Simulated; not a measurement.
# Magnetic state of CoO from several starts

A self-consistent run ends on one state, which hangs on the start. Several orders of CoO are therefore started and their energies compared.

Calculated with an electronic-structure code; PBEsol with U = 3.5 eV on Co d; plane-wave spin-polarised DFT, collinear, PAW, self-consistent single point; PAW set soft_1.

### Step 1. Set-up

It takes space group R-3m (No. 166, trigonal). The conventional cell has a = 3.011 Å, b = 3.011 Å, c = 7.320 Å, α = 90.00°, β = 90.00°, γ = 120.00°. Nearest to Co lie 6 O at 2.12 Å. Nearest to O lie 6 Co at 2.12 Å. Farther neighbours and most contacts between anions are not listed.

### Step 2. Run 1 (ferro +)

A self-consistent run from these starting moments shows which magnetic state they lead to.

All moments start parallel, the simplest order.

The input, input.yaml:

```yaml
crystal:
  lattice:
    - [1.5054695445, 0.8691832468, 2.4399269062]
    - [-1.5054695445, 0.8691832468, 2.4399269062]
    - [0.0, -1.7383664936, 2.4399269062]
  atoms:
    - { symbol: Co, position: [0.0, 0.0, 0.0], spin: 3.0 }
    - { symbol: O, position: [0.5, 0.5, 0.5] }
magnetization:
  spin_polarized: true
kpoints:
  mp_grid: { grid: [12, 12, 12] }
hamiltonian:
  xc: pbesol
  hubbard:
    sites: [{ species: Co, l: d, u_eff: 3.5 }]
    projectors: ortho-atomic
  pseudopotentials: { kind: paw, paw: { folder: soft_1 }, xc_functional: pbe }
scf:
  occupations: { method: fermi_dirac, width: 0.05 }
checkpoint:
  write: ground.run
  compress: false
  write_wavefunctions: false
  write_every: 100000
```

The run is started by

```
$ dft run input.yaml --threads 4 --pin off --max-ram 8192MiB --backend cpu --events-out ev --progress --plain --runs-dir out
```

Numbers of over 12 decimals in the logs are rounded to 6 here.

The program printed:

```text
Engine: dft, aarch64-unknown-linux-gnu
Pseudopotentials: kind: paw
Pseudopotential: Co, paw, valence charge 17, recommended cutoff 420 eV (normal), soft_1/Co.paw
Pseudopotential: O, paw, valence charge 6, recommended cutoff 420 eV (normal), soft_1/O.paw
Functional definition: PBEsol
  exchange = pbesol_x
  correlation = pbesol_c
Crystal: 2 atoms, lattice volume = 19.156 Å³
Basis set: ecut = 420 eV, 339 PW (Γ)
Bands: 17, of which v1, the nominal top of the filled ones, is band 12 counted from 1 (11 counted from 0)
Symmetry: 12 space group operations
Space group: R-3m (ITA 166), of the structure as read, at distance tolerance 2.7e-5 Å
Magnetic group: BNS 166.97 (UNI 1327), of the structure as read, at distance tolerance 2.7e-5 Å
k-points: 189 of 1728
Non-local potential: Co, projectors of the file, l = 0: 3, l = 1: 2, l = 2: 3, l = 3: 1
Non-local potential: O, projectors of the file, l = 0: 2, l = 1: 2, l = 2: 1
PAW form: soft (Blöchl's): semilocal exchange-correlation on the pseudo side does not see the compensation charge
PAW frozen core: Co, regenerated for the run's functional, and the local potential with it (the file was generated under x = pbe(κ = 0.804, μ = 0.219515), c = pbe(β = 0.066725))
PAW frozen core: O, regenerated for the run's functional, and the local potential with it (the file was generated under x = pbe(κ = 0.804, μ = 0.219515), c = pbe(β = 0.066725))
PAW one-centre angular grid: Co, 590 points (default); XC on 64 Gauss nodes
PAW one-centre angular grid: O, 110 points (default); XC on 64 Gauss nodes
Initial density: superposition of atomic densities (chi_scale 0.1, normalization cell, long waves kept (reshape's long-wave potential 0.00 eV rms))
Starting moments: Σ|m| = 3 μB on 1 of 2 sites
Initial wavefunctions: pseudopotential atomic-orbital guess
Functional: x = pbesol(κ = 0.804, μ = 0.123457), c = pbesol(β = 0.046)
SCF iter   1: F=—  HF=-5652.033576 eV  |F-HF|=—  |Δ(HF+E_count)|=         —  Δρ=3.51e-1 (↑1.05e-1 ↓3.51e-1)  dr2=2.84e1  dr2_m=3.74e0  M=1.608 μB ∫|m|=1.608 μB  β_m=0.30  ethr=3.10e-3  ⟨swp⟩=5.2  Hψ=28785  notcnv=0
preconditioner: auto → none  [metal: Δε(μ)=0.001 eV  Ē_g=14.700 eV  σ=0.050 eV  W_gap=0.01  n_scr=8 (ndim 8)  ℏωp=32.9 eV  f_vac=0.000  D(μ)=4.00/eV (n_scr^D=64)  sad-step TF]
SCF iter   2: F=—  HF=-5650.304530 eV  |F-HF|=—  |Δ(HF+E_count)|=    1.73e0  Δρ=8.26e-2 (↑5.84e-2 ↓8.26e-2)  dr2=1.07e0  dr2_m=4.60e-1  M=3.000 μB ∫|m|=3.001 μB  β_m=1.00  ethr=3.10e-3  ⟨swp⟩=3.0  Hψ=17438  notcnv=0  defer=166
SCF iter   3: F=—  HF=-5650.159346 eV  |F-HF|=—  |Δ(HF+E_count)|=   1.45e-1  Δρ=2.57e-2 (↑2.57e-2 ↓1.93e-2)  dr2=1.63e-1  dr2_m=7.65e-3  M=3.000 μB ∫|m|=3.007 μB  β_m=0.30  ethr=3.10e-3  ⟨swp⟩=2.9  Hψ=14420  notcnv=0  defer=134
SCF iter   4: F=—  HF=-5650.382255 eV  |F-HF|=—  |Δ(HF+E_count)|=   2.23e-1  Δρ=2.28e-2 (↑7.18e-3 ↓2.28e-2)  dr2=9.96e-2  dr2_m=1.48e-2  M=2.939 μB ∫|m|=2.946 μB  β_m=0.30  ethr=7.09e-4  ⟨swp⟩=2.8  Hψ=13748  notcnv=0  defer=171
Mixer restart at iter 4: flushing history
spin-set hold released at iteration 4 (site moments contracting): the magnetisation degrees of freedom join the quasi-Newton model from the next iteration; the mixer history was flushed
SCF iter   5: F=—  HF=-5650.499269 eV  |F-HF|=—  |Δ(HF+E_count)|=   1.17e-1  Δρ=1.46e-2 (↑9.12e-3 ↓1.46e-2)  dr2=6.74e-2  dr2_m=5.18e-3  M=2.999 μB ∫|m|=3.011 μB  β_m=0.35  ethr=4.33e-4  ⟨swp⟩=2.5  Hψ=12041  notcnv=0  defer=220
SCF iter   6: F=—  HF=-5650.572675 eV  |F-HF|=—  |Δ(HF+E_count)|=   7.34e-2  Δρ=1.27e-2 (↑4.84e-3 ↓1.27e-2)  dr2=3.46e-2  dr2_m=3.79e-3  M=2.938 μB ∫|m|=2.950 μB  β_m=0.23  ethr=2.93e-4  ⟨swp⟩=2.7  Hψ=12090  notcnv=0  defer=228
SCF iter   7: F=—  HF=-5650.625347 eV  |F-HF|=—  |Δ(HF+E_count)|=   5.27e-2  Δρ=4.61e-3 (↑1.11e-3 ↓4.61e-3)  dr2=1.01e-3  dr2_m=8.71e-4  M=2.963 μB ∫|m|=2.977 μB  β_m=0.69  ethr=1.51e-4  ⟨swp⟩=2.1  Hψ=10423  notcnv=0  defer=240
SCF iter   8: F=—  HF=-5650.653608 eV  |F-HF|=—  |Δ(HF+E_count)|=   2.83e-2  Δρ=1.20e-2 (↑1.14e-3 ↓1.20e-2)  dr2=6.15e-3  dr2_m=6.70e-3  M=2.950 μB ∫|m|=2.966 μB  β_m=0.69  ethr=4.38e-6  ⟨swp⟩=2.0  Hψ=11623  notcnv=0  defer=240
SCF iter   9: F=—  HF=-5650.649147 eV  |F-HF|=—  |Δ(HF+E_count)|=   4.46e-3  Δρ=1.08e-2 (↑1.10e-3 ↓1.08e-2)  dr2=4.97e-3  dr2_m=5.41e-3  M=2.949 μB ∫|m|=2.966 μB  β_m=0.53  ethr=4.38e-6  ⟨swp⟩=1.0  Hψ=6845  notcnv=0  defer=240
[...]
SCF 1 converged in 19 iterations: F = -5650.635900 eV  dr2 = 2.00e-9
  greatest PAW one-centre occupation: 1.003 electrons in one spin orbital (limit 2), on the Co atom at site 0 (counted from 0), in its partial waves of l = 1
Following the negative reading down, search 1: the free energy F (with its fill's electron-count term) along its direction. At the converged state itself: F - F(close) = +2.419e-10 eV
  point 1 (+, 4.0e-4 eV away): F - F(close) = -1.572e-3 eV
  point 2 (+, 1.6e-3 eV away): F - F(close) = -6.577e-3 eV
  point 3 (+, 6.4e-3 eV away): F - F(close) = -2.844e-2 eV
  point 4 (+, 2.6e-2 eV away): F - F(close) = -1.228e-1 eV
  point 5 (+, 1.0e-1 eV away): F - F(close) = -3.702e-1 eV
  point 6 (+, 4.1e-1 eV away): F - F(close) = -5.861e-1 eV
  point 7 (+, 1.6e0 eV away): F - F(close) = -6.555e-1 eV
  point 8 (+, 6.6e0 eV away): F - F(close) = -5.380e-1 eV
  point 9 (-, 1.0e-1 eV away): F - F(close) = -1.183e-1 eV
  point 10 (-, 4.1e-1 eV away): F - F(close) = -1.495e-1 eV
  point 11 (-, 1.6e0 eV away): F - F(close) = -1.481e-1 eV
Initial density: handed on by an earlier stage of this run
Starting moments: Σ|m| = 3 μB on 1 of 2 sites; this step starts from the density that it was given
Initial wavefunctions: those handed on with the density
[...]
preconditioner: auto → none  [insulator: Δε(μ)=0.272 eV  Ē_g=14.707 eV  σ=0.050 eV  W_gap=0.86  n_scr=8 (ndim 8)  ℏωp=32.9 eV  f_vac=0.000  D(μ)=0.01/eV (n_scr^D=0)  ε∞_Penn≈6.0]
[...]
SCF iter   4: F=—  HF=-5651.384006 eV  |F-HF|=—  |Δ(HF+E_count)|=   9.57e-3  Δρ=3.99e-3 (↑2.10e-3 ↓3.99e-3)  dr2=1.34e-3  dr2_m=8.80e-4  M=3.000 μB ∫|m|=3.009 μB  β_m=0.71  ethr=7.01e-6  ⟨swp⟩=2.3  Hψ=11077  notcnv=0  defer=280
SCF iter   5: F=—  HF=-5651.389224 eV  |F-HF|=—  |Δ(HF+E_count)|=   5.22e-3  Δρ=6.84e-4 (↑2.21e-4 ↓6.84e-4)  dr2=2.63e-5  dr2_m=3.00e-5  M=3.000 μB ∫|m|=3.008 μB  β_m=0.86  ethr=5.83e-6  ⟨swp⟩=2.0  Hψ=12272  notcnv=0  defer=280
SCF iter   6: F=—  HF=-5651.389329 eV  |F-HF|=—  |Δ(HF+E_count)|=   1.04e-4  Δρ=3.19e-4 (↑5.41e-5 ↓3.19e-4)  dr2=1.87e-5  dr2_m=3.54e-6  M=3.000 μB ∫|m|=3.008 μB  β_m=0.91  ethr=1.14e-7  ⟨swp⟩=2.0  Hψ=10925  notcnv=0  defer=280
SCF iter   7: F=—  HF=-5651.389327 eV  |F-HF|=—  |Δ(HF+E_count)|=   1.53e-6  Δρ=6.55e-5 (↑3.11e-5 ↓6.55e-5)  dr2=5.26e-7  dr2_m=3.12e-7  M=3.000 μB ∫|m|=3.008 μB  β_m=0.96  ethr=8.13e-8  ⟨swp⟩=1.9  Hψ=8330  notcnv=0  defer=280
SCF iter   8: F=-5651.389327 eV  HF=-5651.389327 eV  |F-HF|=7.55e-9  |Δ(HF+E_count)|=   7.66e-8  Δρ=9.98e-6 (↑2.43e-6 ↓9.98e-6)  dr2=1.90e-8  dr2_m=2.93e-9  M=3.000 μB ∫|m|=3.009 μB  ethr=4.35e-10  ⟨swp⟩=5.4  Hψ=24410  notcnv=0
SCF 2 converged in 8 iterations: F = -5651.389327 eV  dr2 = 1.90e-8
The result is that of the SCF that stage 1 started: 0.75 eV lower in free energy than the state whose close was followed first; 19 iterations were spent on what was left
Symmetry: 4 space group operations
k-points: 476 of 1728
Initial density: read from a saved state, or passed on in memory by an earlier SCF of this step, an earlier step, the calling program or the single point that the run made first
Initial wavefunctions: those read from a saved state, or passed on in memory by an earlier step or the calling program
iter 1 solved again at ethr=8.24e-11 eV; its pass at ethr=4.35e-6 eV (dr2=1.89e-8 eV) is discarded
SCF iter   1: F=—  HF=-5651.389327 eV  |F-HF|=—  |Δ(HF+E_count)|=         —  Δρ=9.97e-6 (↑2.39e-6 ↓9.97e-6)  dr2=1.90e-8  dr2_m=2.94e-9  M=3.000 μB ∫|m|=3.009 μB  ethr=8.24e-11  ⟨swp⟩=1.0  Hψ=96694  notcnv=0
preconditioner: auto → none  [insulator: Δε(μ)=1.177 eV  Ē_g=14.793 eV  σ=0.050 eV  W_gap=1.00  n_scr=8 (ndim 8)  ℏωp=32.9 eV  f_vac=0.000  D(μ)=0.00/eV (n_scr^D=0)  ε∞_Penn≈5.9]
SCF iter   2: F=—  HF=-5651.389327 eV  |F-HF|=—  |Δ(HF+E_count)|=   7.25e-7  Δρ=5.67e-5 (↑4.63e-5 ↓5.67e-5)  dr2=9.17e-7  dr2_m=6.62e-8  M=3.000 μB ∫|m|=3.009 μB  ethr=4.35e-6  ⟨swp⟩=1.5  Hψ=78064  notcnv=0
SCF iter   3: F=—  HF=-5651.389327 eV  |F-HF|=—  |Δ(HF+E_count)|=   7.42e-7  Δρ=9.38e-6 (↑7.57e-6 ↓9.38e-6)  dr2=3.43e-8  dr2_m=4.27e-10  M=3.000 μB ∫|m|=3.009 μB  ethr=4.35e-10  ⟨swp⟩=2.5  Hψ=48517  notcnv=0
SCF iter   4: F=-5651.389327 eV  HF=-5651.389327 eV  |F-HF|=2.50e-10  |Δ(HF+E_count)|=   8.71e-9  Δρ=1.01e-6 (↑8.89e-7 ↓1.01e-6)  dr2=3.51e-10  dr2_m=1.41e-11  M=3.000 μB ∫|m|=3.009 μB  ethr=1.92e-10  ⟨swp⟩=1.0  Hψ=36176  notcnv=0
an SCF along what the orbitals of the run's state read of its open shells (or to have them read: on a GPU, or by another smearing), with 8 of the crystal's symmetry operations given up (476 k-points in place of 189), reached no lower state that the run goes on to. This is no proof of a minimum
SCF converged after 8 iterations
Magnetization: 3.0000 μB (13.0000 up, 10.0000 down)
Absolute magnetization: 3.0056 μB (∫|ρ↑−ρ↓|, with the PAW one-centre terms)
Spin contamination: 0.0035 ħ² per cell (⟨S²⟩ above its minimum at these occupations)
Per-site moments (μB) at R_I (Å): [(2.590200, 0.876039), (0.238401, 0.876039)]
Free energy (F): -5651.389327 eV
Harris-Foulkes:  -5651.389327 eV  (|F-HF|=7.55e-9)
Internal energy: -5651.389327 eV  (E = F + TS)
E sigma→0 (E₀):  -5651.389327 eV
Entropy (-TS):   -0.000000 eV (-0.000 meV/atom)
Fermi energy:    14.126434 eV
--- Per-component energies (eV) ---
  E_band       = -316.095217
  E_kinetic    = 454.342710
  E_local      = -3232.846108  (includes V_loc(G=0)·N_el)
  E_nonlocal   = 494.859840
  E_hartree    = 1392.118448
  E_xc         = -159.304387
  E_vxc        = -205.094361  (∫ρ·V_xc dr)
  E_hubbard    = 0.573528  (on-site DFT+U / exact-exchange correction)
  E_vhub       = -11.618179  (the Hubbard potential's part of the band-sum identity)
  E_paw        = -1698.673536  (= ΣΔE_a)
  E_vpaw       = -599.984424  (= ΣTr[D̂ρ^β])
  E_aug_tail   = 0.000745  (compensation charges beyond the density's cutoff)
  E_ewald      = -2902.684276
  E_core_change = 0.223708  (= ΣΔE_core)
  E_smearing   = -0.000000  (= −TS)
  E_closure    = 0.000000  (closes the sum)
  Σ components = -5651.389327   (vs F -5651.389327, Δ=0.00e0)
--- Band table (eV; the first three rows and the last of 378) ---
  k-point 0 ↑: bands = [... 8 lower, 9.2322, 9.2322, 11.0401, 11.0461, 11.0461, 14.8188, 30.3136, 31.6487, ... 1 higher]
  k-point 1 ↑: bands = [... 8 lower, 9.0576, 9.2424, 10.7350, 11.2888, 11.3156, 15.3578, 28.9509, 31.4374, ... 1 higher]
  k-point 2 ↑: bands = [... 8 lower, 8.5806, 9.3486, 10.4334, 11.8331, 11.8908, 16.4713, 26.9958, 30.5477, ... 1 higher]
  k-point 188 ↓: bands = [... 8 lower, 11.8502, 11.8502, 15.8300, 17.5843, 17.5843, 19.1084, 24.2596, 27.5941, ... 1 higher]
Occupation matrices written to <dir>
```

Elapsed: 29 s, on 4 threads of Arm Neoverse V1, shared host; peak memory 1.2 GiB; 1.8 min of CPU time.

In the SCF lines HF is the Harris–Foulkes energy and dr2 the Hartree energy of the density residual, in eV; the loop may stop once dr2 is under the threshold and the program's other checks hold. Hψ counts applications of the Hamiltonian.

Site moment by atom:

| atom | site moment (μB) |
| --- | --- |
| Co1 | 2.59 |
| O2 | 0.24 |

The run ends ferromagnetic, with moments up to 2.59 μB.

### Step 3. Order 2, typed as antiferro q=(0,1/2,1/2) +−

Wavevectors q are in fractions of the reciprocal vectors of the first cell as typed.

Opposed moments come next; the k mesh has the same density, so that energies compare.

To compare like with like, the orbital state of the lowest run so far is carried over.

This order needs a doubled cell of 4 atoms.

The input, input.yaml:

```yaml
crystal:
  lattice:
    - [1.5054695445, 0.8691832468, 2.4399269062]
    - [-3.010939089, 1.7383664936, 4.8798538124]
    - [-1.5054695445, -0.8691832468, 4.8798538124]
  atoms:
    - { symbol: Co, position: [0.0, 0.0, 0.0], spin: 3.0 }
    - { symbol: Co, position: [0.0, 0.5, 0.0], spin: -3.0 }
    - { symbol: O, position: [0.5, 0.0, 0.5] }
    - { symbol: O, position: [0.5, 0.5, 0.5] }
magnetization:
  spin_polarized: true
kpoints:
  mp_grid: { grid: [12, 6, 12] }
hamiltonian:
  xc: pbesol
  hubbard:
    occupation_matrices:
      a0_more:
        matrix:
          - [0.998, 0.0, 0.0, 0.0, 0.0]
          - [0.0, 0.9969, 0.0, 0.0, -0.0007]
          - [0.0, 0.0, 0.9969, -0.0007, 0.0]
          - [0.0, 0.0, -0.0007, 0.9975, 0.0]
          - [0.0, -0.0007, 0.0, 0.0, 0.9975]
      a0_less:
        matrix:
          - [0.0558, 0.0, 0.0, 0.0, 0.0]
          - [0.0, 0.5832, 0.0, 0.0, -0.424]
          - [0.0, 0.0, 0.5832, -0.424, 0.0]
          - [0.0, 0.0, -0.424, 0.5419, 0.0]
          - [0.0, -0.424, 0.0, 0.0, 0.5419]
    sites:
      - { site: 0, l: d, u_eff: 3.5, starting_ns: [{ spin: up, occupation_matrix: a0_more }, { spin: down, occupation_matrix: a0_less }] }
      - { site: 1, l: d, u_eff: 3.5, starting_ns: [{ spin: up, occupation_matrix: a0_less }, { spin: down, occupation_matrix: a0_more }] }
    projectors: ortho-atomic
  pseudopotentials: { kind: paw, paw: { folder: soft_1 }, xc_functional: pbe }
scf:
  occupations: { method: fermi_dirac, width: 0.05 }
  lower_state_search: "off"
checkpoint:
  write: ground.run
  compress: false
  write_wavefunctions: false
  write_every: 100000
```

The program printed:

```text
basis.fft_grid_basis auto: the FFT boxes are laid along the combinations [[1, 0, 0], [0, 1, -1], [-1, 0, 1]] of the cell's own vectors, 2.996, 3.011 and 4.247 Å long. The dense box has 24×24×30 points. Along the cell's own vectors, as sized, it would have 24×45×36, 2.25 times as many. basis.fft_grid_basis: typed keeps the cell's own vectors: state it where this run's energies or levels are differenced outside the engine with another run's, or held beside a run that keeps those vectors.
[...]
Crystal: 4 atoms, lattice volume = 38.313 Å³
Basis set: ecut = 420 eV, 723 PW (Γ), FFT grids on a1, a2−a3, −a1+a3
Bands: 32, of which v1, the nominal top of the filled ones, is band 23 counted from 1 (22 counted from 0)
Symmetry: 4 space group operations
[...]
k-points: 260 of 864
[...]
Starting moments: Σ|m| = 6 μB on 2 of 4 sites
Starting magnetic order: antiferromagnet; a translation exchanges its spin sublattices: spin-degenerate at every k-point
[...]
SCF iter   1: F=—  HF=-11304.734014 eV  |F-HF|=—  |Δ(HF+E_count)|=         —  Δρ=1.77e-1 (↑1.77e-1 ↓1.77e-1)  dr2=2.85e1  dr2_m=2.48e0  M=0.000 μB ∫|m|=4.076 μB  β_m=0.30  ethr=3.10e-3  ⟨swp⟩=5.3  Hψ=30265  notcnv=0  defer=65
[...]
spin=Collinear: Kerker preconditioning applied to the charge; magnetization (m = ρ↑ − ρ↓) channel mixes plain (no charge-response kernel on spin).
SCF iter   2: F=—  HF=-11302.262406 eV  |F-HF|=—  |Δ(HF+E_count)|=    2.47e0  Δρ=5.35e-2 (↑5.35e-2 ↓5.35e-2)  dr2=7.97e-1  dr2_m=5.25e-1  M=0.000 μB ∫|m|=5.652 μB  β_m=1.00  ethr=3.10e-3  ⟨swp⟩=3.0  Hψ=19536  notcnv=0  defer=540
[...]
SCF iter  14: F=-11302.739017 eV  HF=-11302.739017 eV  |F-HF|=4.81e-9  |Δ(HF+E_count)|=   2.08e-6  Δρ=6.85e-6 (↑6.85e-6 ↓6.85e-6)  dr2=2.78e-8  dr2_m=5.94e-9  M=0.000 μB ∫|m|=5.706 μB  ethr=2.81e-11  ⟨swp⟩=4.0  Hψ=27041  notcnv=0
SCF 1 converged in 14 iterations: F = -11302.739017 eV  dr2 = 2.78e-8
[...]
SCF converged after 14 iterations
Magnetization: 0.0000 μB (23.0000 up, 23.0000 down)
Absolute magnetization: 5.7058 μB (∫|ρ↑−ρ↓|, with the PAW one-centre terms)
[...]
Per-site moments (μB) at R_I (Å): [(2.582144, 0.876039), (-2.582144, 0.876039), (-0.080015, 0.876039), (0.080015, 0.876039)]
Free energy (F): -11302.739017 eV
[...]
Internal energy: -11302.739017 eV  (E = F + TS)
E sigma→0 (E₀):  -11302.739017 eV
Entropy (-TS):   -0.000000 eV (-0.000 meV/atom)
Fermi energy:    14.320344 eV
[...]
--- Specified on-site occupations, and those of the state reported ---
  electrons in the specified blocks: 14.5856 specified, 14.5787 found
  site 1 (l=d) ↑: largest change of an orbital's occupation 0.0068; electrons 2.3060 specified, 2.3061 found; spectral distance 0.0090
  site 0 (l=d) ↓: largest change of an orbital's occupation 0.0068; electrons 2.3060 specified, 2.3061 found; spectral distance 0.0090
[...]
Occupation matrices written to <dir>
```

It took 7.3 s on 4 threads; peak memory 0.69 GiB.

Site moment by atom:

```csv
atom,site moment (μB)
Co1,2.58
Co2,-2.58
O3,-0.08
O4,0.08
```

The run ends antiferromagnetic, with moments up to 2.58 μB, 9.91 meV an atom above the first run in free energy.

### Step 4. Start 3: antiferro q=(0,0,1/2) +−

A self-consistent run from these starting moments shows which magnetic state they lead to.

To compare like with like, the orbital state of the lowest run so far is carried over.

This order needs a doubled cell of 4 atoms.

This run holds the same structure in another cell (b 5.992 → 2.996 Å, c 5.180 → 5.992 Å, α 30.2 → 60.3°, β 55.1 → 60.3°).

input.yaml, as its differences from that of step 3:

```diff
@@ -3,9 +3,9 @@
     - [1.5054695445, 0.8691832468, 2.4399269062]
-    - [-3.010939089, 1.7383664936, 4.8798538124]
-    - [-1.5054695445, -0.8691832468, 4.8798538124]
+    - [-1.5054695445, 0.8691832468, 2.4399269062]
+    - [0.0, -3.4767329872, 4.8798538124]
   atoms:
     - { symbol: Co, position: [0.0, 0.0, 0.0], spin: 3.0 }
-    - { symbol: Co, position: [0.0, 0.5, 0.0], spin: -3.0 }
-    - { symbol: O, position: [0.5, 0.0, 0.5] }
-    - { symbol: O, position: [0.5, 0.5, 0.5] }
+    - { symbol: Co, position: [0.0, 0.0, 0.5], spin: -3.0 }
+    - { symbol: O, position: [0.5, 0.5, 0.25] }
+    - { symbol: O, position: [0.5, 0.5, 0.75] }
 magnetization:
@@ -13,3 +13,3 @@
 kpoints:
-  mp_grid: { grid: [12, 6, 12] }
+  mp_grid: { grid: [12, 12, 6] }
 hamiltonian:
```

The program printed:

```text
[...]
Crystal: 4 atoms, lattice volume = 38.313 Å³
Basis set: ecut = 420 eV, 707 PW (Γ)
Bands: 32, of which v1, the nominal top of the filled ones, is band 23 counted from 1 (22 counted from 0)
Symmetry: 4 space group operations
[...]
k-points: 242 of 864
[...]
Starting moments: Σ|m| = 6 μB on 2 of 4 sites
[...]
Free energy (F): -11302.964209 eV
[...]
Internal energy: -11302.964209 eV  (E = F + TS)
E sigma→0 (E₀):  -11302.964209 eV
Fermi energy:    13.965636 eV
[...]
--- Specified on-site occupations, and those of the state reported ---
  electrons in the specified blocks: 14.5856 specified, 14.6502 found
[...]
Occupation matrices written to <dir>
[key lines of the parts left out:]
SCF converged after 18 iterations
Magnetization: 0.0000 μB (23.0000 up, 23.0000 down)
```

Run time: 15 s. Hardware: 4 threads; peak memory 0.72 GiB.

Site moment by atom:

| atom | site moment (μB) |
| --- | --- |
| Co1 | 2.52 |
| Co2 | -2.52 |
| O3 | 0.00 |
| O4 | 0.00 |

The run ends antiferromagnetic, with moments up to 2.52 μB, 46.4 meV an atom below the first run in free energy.

(Part 1 of 2 ends here.)

[Logs and program files are shortened in this print: banners, set-up blocks, solver, clock and traceback lines can be left out without a mark of their own.]

[Logs are printed without paths, hosts, clocks, repeated set-up lines and the standing remarks that a program may print on its own settings, such as how far it seeks lower states.]

[Hosts, paths, dates, database ids (printed as entryN), source tags and the programs' standing remarks are cut or masked in the printed files.]

[Where a cell is said to come from a database of computed structures, the database is the Materials Project.]
